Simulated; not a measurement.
# V_K (site 1) (+1) in a 56-atom cell of K2MoO4 (C2/m), part 2 of 2

Wanted: the geometry of V_K (site 1) at charge +1 in K2MoO4 (C2/m), and the states that it brings. We take a cell of 56 host atoms with 1 K taken out.

Plane-wave PAW DFT, PBEsol; relaxation and single points of a defect supercell at fixed charge in a uniform background.

So far: The starting structure; Geometry, PBEsol.

## (3) Single point on the relaxed structure

Level of this step: plane-wave PAW DFT, PBEsol; single point of a charged defect supercell on the structure relaxed with PBEsol.

Defect states can disperse in a cell of this size, so the energy is taken again at a 2×2×2 shifted mesh, on the relaxed structure. This run also reports how far each state near the gap is spread.

The sampling is now a 2×2×2 shifted mesh.

qp1.point/input.yaml reads:

```yaml
crystal:
  checkpoint: "../qp1.relax_smeared.run"
  host: checkpoint
total_charge: 1
basis:
  ecutwfc: 420
  xc_grid: 2
hamiltonian:
  xc: pbesol
kpoints:
  mp_grid: { grid: [2, 2, 2], shift: [0.5, 0.5, 0.5] }
scf:
  occupations: { method: fermi_dirac, width: 0.01 }
  max_iter: 60
output:
  forces: true
  eigenvalues: true
  charged_corrections:
    epsilon: [2.71, 2.75, 2.72]
    static_epsilon: [[6.43, 0.0, -0.24], [0.0, 13.84, 0.0], [-0.24, 0.0, 5.46]]
    defect_position: [0.296278, 0.452684, 0.703722]
  eigenstates: { localisation: true }
  populations: true
  band_densities: [{ bands: [v1, v1] }, { bands: [c1, c1] }]
  write_density: true
  write_potential: true
  volumetric_format: npy
checkpoint:
  read: "../qp1.relax_smeared.run"
  write: "../qp1.point.run"
  compress: false
  write_wavefunctions: false
  write_every: 100000
```

The run is started by

```sh
> dft run input.yaml --threads 4 --pin off --max-ram 7536MiB --backend cpu --events-out ev --progress --plain --runs-dir out
```

Numbers of over 12 decimals in the logs are rounded to 6 here.

What it wrote:

```text
[...]
crystal.checkpoint: the structure is that of <dir>, a `relax` run, at its step 6: its result, under pbesol at a charge of 1 e; 55 atoms read, 0 with a starting moment; crystal.structure_sha256 for this input is
[...]
Crystal: 55 atoms, lattice volume = 1005.578 Å³
Basis set: ecut = 420 eV, 19613 PW (Γ), exchange–correlation on 144×160×192 points (8 copies of the dense FFT grid, shifted against one another)
Bands: 274, of which v1, the nominal top of the filled ones, is band 219 counted from 1 (218 counted from 0)
Symmetry: 1 space group operations
[...]
k-points: 4 of 8 (time reversal used)
[...]
Stability of the state it starts from, as read at its close in the unpolarized treatment: not read negative (Ritz values of 1 − χ₀K, real part plus size of imaginary part, from 1.1 to 1.2, by its mixing steps under no symmetry)
[...]
iter 1 solved again at ethr=8.27e-6 eV; its pass at ethr=3.10e-3 eV (dr2=3.62e-2 eV) is discarded
[...]
SCF iter  19: F=-79903.079521 eV  HF=-79903.079521 eV  |F-HF|=5.46e-8  |Δ(HF+E_count)|=   9.49e-9  Δρ=2.36e-6  dr2=7.43e-8  ethr=2.28e-11  ⟨swp⟩=6.0  Hψ=5514  notcnv=0
SCF 1 converged in 19 iterations: F = -79903.079521 eV  dr2 = 7.43e-8
[...]
SCF converged after 19 iterations
Free energy (F): -79903.079521 eV
[...]
Internal energy: -79903.060438 eV  (E = F + TS)
E sigma→0 (E₀):  -79903.069979 eV
Entropy (-TS):   -0.019083 eV (-0.347 meV/atom)
Fermi energy:    2.986300 eV
[...]
--- Forces (eV/Å), atoms counted from 1 ---
  atom   1  K      0.00286339     0.00068059     0.00022301
  atom   2  K     -0.00105815     0.00002077    -0.00673609
  [... 1 atom left out ...]
  atom   4  K      0.00331024     0.00321320    -0.00492712
  [... 20 atoms left out ...]
  atom  25  O     -0.02007924    -0.05271111     0.04365403
  [... 2 atoms left out ...]
  atom  28  O     -0.01362651     0.04599180     0.02523202
  [... 6 atoms left out ...]
  atom  35  O      0.00486216     0.06338436    -0.04921902
  [... 1 atom left out ...]
  atom  37  O      0.01871098    -0.02149388    -0.02029373
  [... 3 atoms left out ...]
  atom  41  O      0.00188161     0.00972652     0.00858166
  [... 3 atoms left out ...]
  atom  45  O      0.02217803    -0.00530939    -0.02005217
  [... 2 atoms left out ...]
  atom  48  O      0.01459941     0.00197111     0.00119997
  [... 2 atoms left out ...]
  atom  51  O     -0.00238479     0.00087725    -0.00615933
  [... 4 atoms left out ...]
  max |Σ_I F_I| component: 1.04e-4 eV/Å
--- Charged-cell corrections in eV (Makov–Payne, q = +1.000 e, ε = [2.710, 2.750, 2.720] of the electrons, [[6.430, 0.000, -0.240], [0.000, 13.840, 0.000], [-0.240, 0.000, 5.460]] with the ions) ---
[...]
F Makov-Payne    = n/a  (the rows are of the electrons' constant alone; dft place-levels tells what screens the charge)
[...]
--- Band table (eV) ---
[...]
[... further k-points left out ...]
--- Löwdin populations: 55 sites ---
  site symbol       q [e]
     0      K      8.1775
     1      K      8.1836
  [... 1 atom left out ...]
     3      K      8.1777
  [... 20 atoms left out ...]
    24      O      6.6239
  [... 2 atoms left out ...]
    27      O      6.6465
  [... 6 atoms left out ...]
    34      O      6.6534
  [... 1 atom left out ...]
    36      O      6.6173
  [... 3 atoms left out ...]
    40      O      6.6154
  [... 3 atoms left out ...]
    44      O      6.6408
  [... 2 atoms left out ...]
    47      O      6.6478
  [... 2 atoms left out ...]
    50      O      6.6549
  [... 4 atoms left out ...]
  spilling = 0.005709 (of n_electrons = 438.000000)
--- Band densities, each state counted as filled ---
  window                                       electrons  max residual (eV)  cut levels
  bands: [v1, v1]                               2.000000             3.4e-9           0
  bands: [c1, c1]                               2.000000             3.3e-6           0
```

Elapsed: 97 s, on 4 threads of Arm Neoverse V2, shared host; peak memory 4.9 GiB; 6.4 min of CPU time.

Under PBEsol at a 2×2×2 shifted mesh the largest force component on this structure is 0.14 eV/Å, so it isn't at rest in these settings.

States next to the filling edge at the first k-point, on the run's own zero (eigenstates.tsv). The participation number counts the atoms that a state is spread over, of 55; bands count from 0.

```tsv
spin	band	energy (eV)	occupation	participation	largest share on	share
both	214	2.873	2.00	20.9	O41	0.11
both	215	2.898	2.00	20.1	O41	0.12
both	216	2.912	2.00	29.3	O39	0.06
both	217	2.950	1.95	27.5	O39	0.07
both	218	2.973	1.57	23.5	O37	0.11
both	219	2.986	1.01	27.7	O48	0.07
both	220	7.561	0.00	16.6	Mo20	0.14
both	221	7.685	0.00	13.3	Mo20	0.19
both	222	7.707	0.00	16.3	Mo20	0.15
both	223	7.721	0.00	14.3	Mo23	0.20
both	224	7.731	0.00	18.3	Mo23	0.14
```

Löwdin populations of the atoms near the centre, and their excess over far atoms of the same element, which can also hold differences between inequivalent host sites (the log counts sites from 0):

```tsv
atom	distance from the centre (Å)	electrons	excess
O41	2.77	6.615	-0.054
O37	2.77	6.617	-0.052
O25	2.83	6.624	-0.046
O45	2.92	6.641	-0.029
O28	3.00	6.647	-0.023
O35	3.05	6.653	-0.016
O48	3.31	6.648	-0.022
K1	3.32	8.177	-0.009
```

Valence density in the ac plane at fractional y = 0.453, through the centre, with atoms of K and O within 0.45 Å of it. It is the smooth field of the valence electrons, not physical close to the nuclei.

Ten steps, logarithmic in the rise over the least value, from '0' (0.0 e/Å³) to '9' (4.8 e/Å³), each cell a mean:
```
332222111233332211100000123
543221112357754211222101135
442110012479874213455421134
211000001357753124676521112
000000000122221112455311000
000000000000001122221100000
000000000000013565421000000
000000000000125899631112110
100000000000125788532456531
000000000000012343223677642
000011111100001111112466531
111223211111111111101122211
332233211223322111110000123
553211112356653211222100134
442100012579864223555421124
211000012467753124676521112
000000112233321112454311000
000012466642111222221100000
000014799863124675321000000
000014799863236998521122111
110002466531135887422466531
100000112110112343223688742
000000011111111111112567631
110111111221111111101233211
```
Columns run along a (9.6 Å), rows up along c (13.7 Å). Atoms in or near the plane, at fractional coordinates: K at (0.29, 0.20), O at (0.42, 0.85), O at (0.59, 0.15), O at (0.60, 0.65).

Electrostatic potential energy in the ac plane at fractional y = 0.453, through the centre, with atoms of K and O within 0.45 Å of it. With pseudopotentials it is smooth inside the atoms' cores, unlike the true potential.

Ten even steps from '_' (-24 eV) to '@' (11 eV), each cell a mean:
```
@@@@@@%%%%%%%%@@@@@@%%######%%@@@@@@@@@@@@@@@@@@@@@@@@
%%@@@@@@%%%%%%@@@@%%##++==##%%@@@@@@%%%%%%%%@@@@@@@@@@
@@@@@@@@@@@@@@@@@@@@++____++%%@@%%%%**++++##%%@@@@@@@@
@@@@@@@@@@@@@@@@@@@@%%++++%%@@@@%%##==::--**%%@@@@@@@@
@@@@@@@@@@@@@@@@@@@@@@@@@@@@@@@@@@%%##****##%%@@@@@@@@
@@@@@@@@@@@@@@@@@@@@@@@@@@@@@@@@@@@@@@%%%%@@@@@@@@@@@@
@@@@@@@@@@@@@@@@@@@@@@@@@@@@@@%%####@@@@@@@@@@@@@@@@@@
@@@@@@@@@@@@@@@@@@@@@@@@@@@@%%::____**@@@@@@%%%%%%@@@@
@@@@@@@@@@@@@@@@@@@@@@@@@@@@%%==..--%%@@%%##++++**%%@@
@@@@@@@@@@@@@@@@@@@@@@@@@@@@@@@@@@@@@@@@%%++..__--##%%
@@@@@@@@%%%%@@@@@@@@@@@@@@@@@@@@@@@@@@@@%%**====**%%%%
@@@@@@%%%%%%%%@@@@@@@@@@@@@@@@@@@@@@@@@@@@%%%%%%%%@@@@
@@@@@@%%%%%%%%%%@@@@%%%%%%%%%%@@@@@@@@@@@@@@@@@@@@@@@@
%%@@@@@@%%%%%%@@@@%%##++**##%%@@@@@@%%%%%%%%@@@@@@@@@@
@@@@@@@@@@@@@@@@@@%%==____**%%@@%%%%**++++##%%@@@@@@@@
@@@@@@@@@@@@@@@@@@@@##==++%%@@@@%%##==::--**%%@@@@@@@@
@@@@@@@@@@@@%%%%%%%%@@@@@@@@@@@@@@%%##****%%%%@@@@@@@@
@@@@@@@@@@%%**==--++##%%@@@@@@@@@@@@@@%%%%@@@@@@@@@@@@
@@@@@@@@%%**..______==%%@@@@@@##**##@@@@@@@@@@@@@@@@@@
@@@@@@@@%%**..______==%%@@@@**____..%%@@@@%%%%%%%%@@@@
@@@@@@@@@@%%**====**%%@@@@@@%%--::++%%@@%%##++==**%%@@
@@@@@@@@@@@@%%%%%%@@@@@@@@@@@@@@@@@@@@@@##==____::**%%
@@@@@@@@@@@@@@@@@@@@@@@@@@@@@@@@@@@@@@@@%%**--::++##%%
@@@@@@@@@@@@@@@@@@@@@@%%%%%%@@@@@@@@@@@@%%%%%%%%%%@@@@
```
Columns run along a (9.6 Å; values clipped at the 3rd and 97th percentile), rows up along c (13.7 Å). Atoms in or near the plane, at fractional coordinates: K at (0.29, 0.20), O at (0.42, 0.85), O at (0.59, 0.15), O at (0.60, 0.65).

From the caveats of place-levels on the PBEsol run of this state at a 2×2×2 shifted mesh, each cut to its opening words:

- charge +1: it parts from the run at its places by a charge that spreads by about 4.3 Å along one vector (1.6 Å or more is wide), by its potential at epsilon [2.71, 2.75, [...]
- charge +1: its alignment with the host at atomic sites is doubtful: the mean over the far sites moves by +0.0656 eV from their farther parts to their nearer, more than [...]
- charge +1: its displacements don't fall off away from the defect: farther atoms stand 0.065 Å off the host's places

## (4) Summary of results

```
charge                                                                 : +1
total moment                                                           : none, the run has no spin polarisation
energy over the lowest state of this charge, uncorrected               : 0.05 eV
energy gained in the first finished relaxation of this state as set up : 1.26 eV, from the randomly displaced start
largest displacement from the ideal sites                              : 0.37 Å
atoms nearest to the centre                                            : O 2.77, O 2.77, O 2.83, O 2.92, O 3.00, O 3.05 Å
states at the filling edge                                             : filled in part
```

**Reading.** At charge +1 the cell relaxes by 1.26 eV from its start (a figure that depends in part on that start) in its first finished relaxation; after the last one (PBEsol) atoms stand up to 0.37 Å from the ideal sites. place-levels (PBEsol) holds charge +1 at 2 μB (lowest) and 0 μB (0.04 eV over the lowest), and puts (+1/0) at 0.00 eV (with band filling) above the valence top, with a gap of 4.33 eV. Another run of this charge, with another spin or start, lies 0.05 eV lower under PBEsol at a 2×2×2 shifted mesh, a margin that sampling or further relaxation can turn. The energy fell by 1.255 eV from the randomly displaced start; against the sites as typed, K1 ends farthest off, by 0.37 Å, once the mean shift is taken out. Under PBEsol at a 2×2×2 shifted mesh, some levels at the filling edge are filled in part, under a smearing of 0.01 eV. Fixed occupations did not converge here, and a width of 0.01 eV did. Limits: PBEsol makes the gap too small and tends to spread out bound carriers; force components of up to 0.14 eV/Å remain in a run at the final settings.

[Logs are printed without paths, hosts, clocks, repeated set-up lines and the standing remarks that a program may print on its own settings, such as how far it seeks lower states.]

[Hosts, paths, dates, database ids (printed as entryN), source tags and the programs' standing remarks are cut or masked in the printed files.]

[A defect's name tells the site on which it was built; relaxed atoms can leave that site.]

[For some hosts the program warned that the k-mesh of the response run may be too coarse for force constants and the static dielectric constant; such warnings are not shown here.]
